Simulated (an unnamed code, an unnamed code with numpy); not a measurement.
# AlP: band edges against volume, part 3 of 3

Aim: follow the gap, extrema and masses of AlP with volume. The cell was relaxed beforehand at this level; its volume lies 2.1 % under that of the starting entry.

unnamed code; DFT LDA, scalar-relativistic, plane waves, PAW.

So far, gap (eV): step 5 (effective masses, V/V0 1.06) 1.83; step 8 (V/V0 1.03) 1.81; step 11 (V/V0 0.97) 1.76; step 14 (V/V0 0.94) 1.72.

## 15. Another volume, V/V0 0.9

The next volume of the series.

The cell differs from the one that the last finished run ended in (a 3.755 → 3.702 Å, b 3.755 → 3.702 Å, c 6.174 → 6.081 Å).

File input.yaml:

```yaml
crystal:
  lattice:
    - [3.7024090482, -2.766e-07, 0.0]
    - [-1.8512042845, 3.2063804292, 0.0]
    - [0.0, 0.0, 6.0812634756]
  atoms:
    - { symbol: Al, position: [0.3333333333, 0.6666666667, 0.0001397082] }
    - { symbol: Al, position: [0.6666666667, 0.3333333333, 0.5001397082] }
    - { symbol: P, position: [0.3333333333, 0.6666666667, 0.3748602918] }
    - { symbol: P, position: [0.6666666667, 0.3333333333, 0.8748602918] }
kpoints:
  mp_grid: { grid: [9, 9, 4] }
hamiltonian:
  xc: lda
scf:
  occupations: { method: gaussian, width: 0.02 }
output:
  forces: true
  stress: true
  eigenvalues: true
relax:
  adjacent_minimum: "off"
  f_tol: 0.001
  max_steps: 60
  cell: { stress_tol: 0.02, fix: [volume] }
```

The run is started by

```sh
$ dft run input.yaml --threads 4 --pin off --max-ram 8192MiB --backend cpu --events-out ev --progress --plain --runs-dir out
```

Numbers of over 12 decimals in the logs are rounded to 6 here.

The log of the run:

```text
[...]
Crystal: 4 atoms, lattice volume = 72.193 Å³
Basis set: ecut = 420 eV, 1389 PW (Γ)
Bands: 12, of which v1, the nominal top of the filled ones, is band 8 counted from 1 (7 counted from 0)
Symmetry: 12 space group operations
[...]
k-points: 36 of 324 (time reversal used)
[...]
cell:  # Å, volume = 72.1927 Å³
    - [3.700069, -2.7645827573442274e-7, 2.9905164169060606e-19]
    - [-1.850034, 3.204354, -1.3076389929527434e-19]
    - [4.911968969693555e-19, 0, 6.088958]
  atoms:
    - { symbol: Al, position: [0.333333, 0.666667, 0.000475379] }
    - { symbol: Al, position: [0.666667, 0.333333, 0.500475] }
    - { symbol: P, position: [0.333333, 0.666667, 0.374525] }
    - { symbol: P, position: [0.666667, 0.333333, 0.874525] }
[key lines of the parts left out:]
SCF converged after 3 iterations
Free energy (F): -2479.801855 eV
Fermi energy:    7.072430 eV
P = ⅓ Tr σ = 11.7517 GPa (117.517 kbar)
```

Run time: 7.4 s. Hardware: 4 threads of Arm Neoverse N1, shared host; peak memory 0.38 GiB.

## 16. Band mesh and path, band mesh 18×18×8, V/V0 0.9

File input.yaml:

```yaml
crystal:
  lattice:
    - [3.7000689051, -2.765e-07, 0.0]
    - [-1.8500342131, 3.2043538058, 0.0]
    - [0.0, 0.0, 6.0889582117]
  atoms:
    - { symbol: Al, position: [0.3333333333, 0.6666666667, 0.0004753795] }
    - { symbol: Al, position: [0.6666666667, 0.3333333333, 0.5004753795] }
    - { symbol: P, position: [0.3333333333, 0.6666666667, 0.3745246205] }
    - { symbol: P, position: [0.6666666667, 0.3333333333, 0.8745246205] }
kpoints:
  mp_grid: { grid: [9, 9, 4] }
  band_path:
    path:
      - [[0.0, 0.0, 0.0], [0.5, 0.0, 0.0], [0.33333333, 0.33333333, 0.0], [0.0, 0.0, 0.0], [0.0, 0.0, 0.5], [0.5, 0.0, 0.5], [0.33333333, 0.33333333, 0.5], [0.0, 0.0, 0.5]]
      - [[0.5, 0.0, 0.5], [0.5, 0.0, 0.0]]
      - [[0.33333333, 0.33333333, 0.5], [0.33333333, 0.33333333, 0.0]]
    npoints: 8
hamiltonian:
  xc: lda
scf:
  occupations: { method: gaussian, width: 0.01 }
  n_extra_bands: 10
output:
  eigenvalues: true
  boltztrap: { nscf_kmesh: [18, 18, 8] }
checkpoint:
  read: start.run
  write: ck
  compress: false
  write_wavefunctions: false
  write_every: 100000
```

The log of the run:

```text
[...]
Crystal: 4 atoms, lattice volume = 72.193 Å³
Basis set: ecut = 420 eV, 1389 PW (Γ)
Bands: 18, of which v1, the nominal top of the filled ones, is band 8 counted from 1 (7 counted from 0)
Symmetry: 12 space group operations
[...]
k-points: 36 of 324 (time reversal used)
[...]
--- Band table (eV; the first three rows and the last of 36) ---
  k-point 0: bands = [... 4 lower, 5.1805, 6.0453, 6.2155, 6.2155, 8.9072, 10.2736, 10.4748, 10.4748, ... 6 higher]
  k-point 1: bands = [... 4 lower, 5.3081, 5.3081, 6.0346, 6.0346, 9.1318, 10.5629, 10.5629, 10.6089, ... 6 higher]
  k-point 2: bands = [... 4 lower, 5.6452, 5.6452, 5.6452, 5.6452, 9.7647, 9.7647, 10.9753, 10.9753, ... 6 higher]
  k-point 35: bands = [... 4 lower, 2.1710, 2.1710, 4.8167, 4.8167, 9.3121, 9.3121, 10.7517, 10.7517, ... 6 higher]
[key lines of the parts left out:]
SCF converged after 6 iterations
Free energy (F): -2479.801855 eV
Fermi energy:    7.072526 eV
```

It took 12 s on 4 threads; peak memory 0.36 GiB.

Electronic bands along the path, in eV, zero at the Fermi level of the run; v1 is the highest filled band, c1 the lowest empty one:

```tsv
point	v4	v3	v2	v1	c1	c2	c3	c4
Γ	-1.89	-1.03	-0.86	-0.86	1.83	3.20	3.40	3.40
halfway	-3.46	-2.76	-1.72	-1.36	1.68	3.38	3.83	4.19
M	-4.88	-3.33	-3.30	-1.81	0.81	2.38	3.27	3.77
halfway	-4.86	-4.26	-3.38	-2.85	1.52	2.63	4.47	4.82
K	-5.64	-3.88	-3.88	-3.71	0.86	5.31	5.55	5.55
halfway	-4.15	-3.19	-2.01	-1.90	2.73	3.16	3.85	4.13
Γ	-1.89	-1.03	-0.86	-0.86	1.83	3.20	3.40	3.40
halfway	-1.76	-1.76	-1.04	-1.04	2.06	3.49	3.49	3.54
A	-1.43	-1.43	-1.43	-1.43	2.69	2.69	3.90	3.90
halfway	-3.13	-3.13	-2.18	-2.18	2.10	2.10	4.04	4.04
L	-2.74	-2.74	-2.71	-2.71	1.32	1.32	2.26	2.26
halfway	-4.02	-4.02	-2.39	-2.39	1.94	1.94	3.42	3.42
H	-4.90	-4.90	-2.26	-2.26	2.24	2.24	3.68	3.68
halfway	-3.15	-3.15	-2.77	-2.77	2.80	2.80	4.23	4.23
A	-1.43	-1.43	-1.43	-1.43	2.69	2.69	3.90	3.90
jump to L	-2.74	-2.74	-2.71	-2.71	1.32	1.32	2.26	2.26
halfway	-4.07	-3.17	-2.66	-2.12	1.06	1.33	3.18	3.90
M	-4.88	-3.33	-3.30	-1.81	0.81	2.38	3.27	3.77
jump to H	-4.90	-4.90	-2.26	-2.26	2.24	2.24	3.68	3.68
halfway	-5.45	-4.15	-3.06	-3.06	1.73	3.48	3.48	5.21
K	-5.64	-3.88	-3.88	-3.71	0.86	5.31	5.55	5.55
```

On this path the gap is indirect, 1.67 eV, with the valence top at Γ and the conduction bottom at M. The least direct gap is 2.62 eV.

## 17. Curvature at the band edges, V/V0 0.9

input.yaml, the sections that differ from step 16:

```yaml
kpoints:
  mp_grid: { grid: [9, 9, 4] }
output:
  eigenvalues: true
  eigenstates:
    kpoints:
      - [0.0, -0.5, 0.0]
      - [0.004711074, -0.502355537, 0.0]
      - [0.0, -0.49592009, 0.0]
      - [0.0, -0.5, 0.007752702]
      - [0.003331232, -0.498780684, 0.0]
      - [0.003331233, -0.504550548, 0.0]
      - [0.003331232, -0.501665616, 0.005481988]
      - [0.003331232, -0.501665616, -0.005481988]
      [... 151 more points cut here ...]
# crystal, hamiltonian, scf, checkpoint: as in step 16
```

The log of the run:

```text
[...]
Crystal: 4 atoms, lattice volume = 72.193 Å³
Basis set: ecut = 420 eV, 1389 PW (Γ)
Bands: 18, of which v1, the nominal top of the filled ones, is band 8 counted from 1 (7 counted from 0)
Symmetry: 12 space group operations
[...]
k-points: 36 of 324 (time reversal used)
[...]
--- Band table (eV; the first three rows and the last of 36) ---
  k-point 0: bands = [... 4 lower, 5.1805, 6.0453, 6.2155, 6.2155, 8.9072, 10.2736, 10.4748, 10.4748, ... 6 higher]
  k-point 1: bands = [... 4 lower, 5.3081, 5.3081, 6.0346, 6.0346, 9.1318, 10.5629, 10.5629, 10.6089, ... 6 higher]
  k-point 2: bands = [... 4 lower, 5.6452, 5.6452, 5.6452, 5.6452, 9.7647, 9.7647, 10.9753, 10.9753, ... 6 higher]
  k-point 35: bands = [... 4 lower, 2.1710, 2.1710, 4.8167, 4.8167, 9.3121, 9.3121, 10.7517, 10.7517, ... 6 higher]
[key lines of the parts left out:]
SCF converged after 6 iterations
Free energy (F): -2479.801855 eV
Fermi energy:    7.072526 eV
```

Run time: 9.8 s. Hardware: 4 threads; peak memory 0.36 GiB.

At V/V0 = 0.9 the gap is 1.67 eV, from Γ to M, against 1.72 eV (Γ to M) at 0.94.

## 18. Another volume, V/V0 0.85

The next volume of the series.

The cell differs from the one that the last finished run ended in (a 3.700 → 3.633 Å, b 3.700 → 3.633 Å, c 6.089 → 5.966 Å).

File input.yaml:

```yaml
crystal:
  lattice:
    - [3.632535529, -2.714e-07, 0.0]
    - [-1.8162675294, 3.1458681839, 0.0]
    - [0.0, 0.0, 5.9664951519]
  atoms:
    - { symbol: Al, position: [0.3333333333, 0.6666666667, 0.0001397082] }
    - { symbol: Al, position: [0.6666666667, 0.3333333333, 0.5001397082] }
    - { symbol: P, position: [0.3333333333, 0.6666666667, 0.3748602918] }
    - { symbol: P, position: [0.6666666667, 0.3333333333, 0.8748602918] }
kpoints:
  mp_grid: { grid: [9, 9, 4] }
hamiltonian:
  xc: lda
scf:
  occupations: { method: gaussian, width: 0.02 }
output:
  forces: true
  stress: true
  eigenvalues: true
relax:
  adjacent_minimum: "off"
  f_tol: 0.001
  max_steps: 60
  cell: { stress_tol: 0.02, fix: [volume] }
```

The log of the run:

```text
[...]
Crystal: 4 atoms, lattice volume = 68.182 Å³
Basis set: ecut = 420 eV, 1315 PW (Γ)
Bands: 12, of which v1, the nominal top of the filled ones, is band 8 counted from 1 (7 counted from 0)
Symmetry: 12 space group operations
[...]
k-points: 36 of 324 (time reversal used)
[...]
cell:  # Å, volume = 68.1820 Å³
    - [3.628071, -2.711014470317032e-7, -4.261224852688791e-19]
    - [-1.814035, 3.142002, 1.2703613404173208e-19]
    - [-6.999127101405883e-19, -1.631563120138887e-19, 5.981188]
  atoms:
    - { symbol: Al, position: [0.333333, 0.666667, 0.000746393] }
    - { symbol: Al, position: [0.666667, 0.333333, 0.500746] }
    - { symbol: P, position: [0.333333, 0.666667, 0.374254] }
    - { symbol: P, position: [0.666667, 0.333333, 0.874254] }
[key lines of the parts left out:]
SCF converged after 3 iterations
Free energy (F): -2479.405063 eV
Fermi energy:    7.622713 eV
P = ⅓ Tr σ = 20.3193 GPa (203.193 kbar)
```

Elapsed: 7.8 s, on 4 threads; peak memory 0.37 GiB.

## 19. Band mesh and path, band mesh 18×18×8, V/V0 0.85

File input.yaml:

```yaml
crystal:
  lattice:
    - [3.6280710401, -2.711e-07, 0.0]
    - [-1.8140352853, 3.142001823, 0.0]
    - [0.0, 0.0, 5.981188216]
  atoms:
    - { symbol: Al, position: [0.3333333333, 0.6666666667, 0.0007463934] }
    - { symbol: Al, position: [0.6666666667, 0.3333333333, 0.5007463934] }
    - { symbol: P, position: [0.3333333333, 0.6666666667, 0.3742536066] }
    - { symbol: P, position: [0.6666666667, 0.3333333333, 0.8742536066] }
kpoints:
  mp_grid: { grid: [9, 9, 4] }
  band_path:
    path:
      - [[0.0, 0.0, 0.0], [0.5, 0.0, 0.0], [0.33333333, 0.33333333, 0.0], [0.0, 0.0, 0.0], [0.0, 0.0, 0.5], [0.5, 0.0, 0.5], [0.33333333, 0.33333333, 0.5], [0.0, 0.0, 0.5]]
      - [[0.5, 0.0, 0.5], [0.5, 0.0, 0.0]]
      - [[0.33333333, 0.33333333, 0.5], [0.33333333, 0.33333333, 0.0]]
    npoints: 8
hamiltonian:
  xc: lda
scf:
  occupations: { method: gaussian, width: 0.01 }
  n_extra_bands: 10
output:
  eigenvalues: true
  boltztrap: { nscf_kmesh: [18, 18, 8] }
checkpoint:
  read: start.run
  write: ck
  compress: false
  write_wavefunctions: false
  write_every: 100000
```

The log of the run:

```text
[...]
Crystal: 4 atoms, lattice volume = 68.182 Å³
Basis set: ecut = 420 eV, 1315 PW (Γ)
Bands: 18, of which v1, the nominal top of the filled ones, is band 8 counted from 1 (7 counted from 0)
Symmetry: 12 space group operations
[...]
k-points: 36 of 324 (time reversal used)
[...]
--- Band table (eV; the first three rows and the last of 36) ---
  k-point 0: bands = [... 4 lower, 5.7839, 6.6579, 6.8650, 6.8650, 9.7515, 11.1669, 11.1669, 11.2454, ... 6 higher]
  k-point 1: bands = [... 4 lower, 5.9170, 5.9170, 6.6762, 6.6762, 9.9772, 11.2418, 11.2418, 11.4250, ... 6 higher]
  k-point 2: bands = [... 4 lower, 6.2692, 6.2692, 6.2692, 6.2692, 10.6083, 10.6083, 11.6545, 11.6545, ... 6 higher]
  k-point 35: bands = [... 4 lower, 2.5421, 2.5421, 5.3841, 5.3841, 9.9885, 9.9885, 11.3550, 11.3550, ... 6 higher]
[key lines of the parts left out:]
SCF converged after 6 iterations
Free energy (F): -2479.405063 eV
Fermi energy:    7.622713 eV
```

Elapsed: 10 s, on 4 threads; peak memory 0.35 GiB; 40 s of CPU time.

## 20. Curvature at the band edges, V/V0 0.85

input.yaml, the sections that differ from step 19:

```yaml
kpoints:
  mp_grid: { grid: [9, 9, 4] }
output:
  eigenvalues: true
  eigenstates:
    kpoints:
      - [0.333333333, 0.333333333, 0.0]
      - [0.337952737, 0.331023632, 0.0]
      - [0.333333333, 0.337333854, 0.0]
      - [0.333333333, 0.333333333, 0.007615485]
      - [0.336599745, 0.334528923, 0.0]
      - [0.336599745, 0.328871332, 0.0]
      - [0.336599745, 0.331700128, 0.005384961]
      - [0.336599745, 0.331700128, -0.005384961]
      [... 151 more points cut here ...]
# crystal, hamiltonian, scf, checkpoint: as in step 19
```

The log of the run:

```text
[...]
Crystal: 4 atoms, lattice volume = 68.182 Å³
Basis set: ecut = 420 eV, 1315 PW (Γ)
Bands: 18, of which v1, the nominal top of the filled ones, is band 8 counted from 1 (7 counted from 0)
Symmetry: 12 space group operations
[...]
k-points: 36 of 324 (time reversal used)
[...]
--- Band table (eV; the first three rows and the last of 36) ---
  k-point 0: bands = [... 4 lower, 5.7839, 6.6579, 6.8650, 6.8650, 9.7515, 11.1669, 11.1669, 11.2454, ... 6 higher]
  k-point 1: bands = [... 4 lower, 5.9170, 5.9170, 6.6762, 6.6762, 9.9772, 11.2418, 11.2418, 11.4250, ... 6 higher]
  k-point 2: bands = [... 4 lower, 6.2692, 6.2692, 6.2692, 6.2692, 10.6083, 10.6083, 11.6545, 11.6545, ... 6 higher]
  k-point 35: bands = [... 4 lower, 2.5421, 2.5421, 5.3841, 5.3841, 9.9885, 9.9885, 11.3550, 11.3550, ... 6 higher]
[key lines of the parts left out:]
SCF converged after 6 iterations
Free energy (F): -2479.405063 eV
Fermi energy:    7.622713 eV
```

Run time: 8.4 s. Hardware: 4 threads; peak memory 0.36 GiB.

Principal masses from central differences at 0.008 and 0.03 1/Å; none where several bands meet, where no mass tensor could be fitted or where the gap at the point is too small for a parabola. Band extrema:

```tsv
band	point	k1	k2	k3	valleys in the zone	degeneracy	E - E_VBM (eV)	direct gap there (eV)	m1 (m_e)	m2 (m_e)	m3 (m_e)	DOS mass of one valley (m_e)	conductivity mass (m_e)	non-parabolicity (1/eV)
conduction	K	0.3333	0.3333	0	2	1	1.515	4.574	0.255	0.427	0.427	0.36	0.349	-
conduction	M	0	-0.5	0	3	1	1.585	2.583	0.123	0.931	0.987	0.484	0.294	-
valence	Γ	0	0	0	1	2	0	2.886	-	-	-	-	-	-
```

At V/V0 = 0.85 the gap is 1.52 eV, from Γ to K, against 1.67 eV (Γ to M) at 0.9.

## 21. The series

This step: DFT LDA, scalar-relativistic, plane waves, PAW (unnamed code with numpy post-processing).

Series, by row:

```tsv
V/V0	pressure (GPa)	gap (eV)	VBM	CBM	electron conductivity mass (m_e)	hole conductivity mass (m_e)
1.06	-4.65	1.833	Γ	M	0.322	1.06
1.03	-2.5	1.812	Γ	M	0.318	1.05
0.97	2.92	1.756	Γ	M	0.311	1.04
0.94	6.32	1.721	Γ	M	0.306	1
0.9	11.75	1.667	Γ	M	0.301	0.995
0.85	20.32	1.515	Γ	K	0.349	0.99
```

Table of gap by pressure:

```tsv
pressure (GPa)	gap (eV)
-4.65	1.83
-2.50	1.81
2.92	1.76
6.32	1.72
11.75	1.67
20.32	1.52
```

## 22. Results

* V/V0, first and last: 1.06 and 0.85
* pressure (GPa), first and last: -4.65 and 20.32
* gap (eV), first and last: 1.833 and 1.515
* CBM, first and last: M and K
* electron conductivity mass (m_e), first and last: 0.322 and 0.349
* hole conductivity mass (m_e), first and last: 1.06 and 0.99

**Reading.** A parabola through the 4 points from -4.7 to 6.3 GPa with the conduction minimum at M gives a gap of 1.79 eV and a slope of -10 meV/GPa at zero pressure. The conduction-band minimum moves to another point within the series. The gap narrows with pressure over the whole range. A real crystal may change phase within this range. Semilocal functionals usually give gaps that are too small, and light masses that are too light along with them.

[Launcher and loader lines and one remark on files are left out of these logs.]

[Logs are printed without paths, hosts, clocks, repeated set-up lines and the standing remarks that a program may print on its own settings, such as how far it seeks lower states.]

[Hosts, paths, dates, database ids (printed as entryN), source tags and the programs' standing remarks are cut or masked in the printed files.]
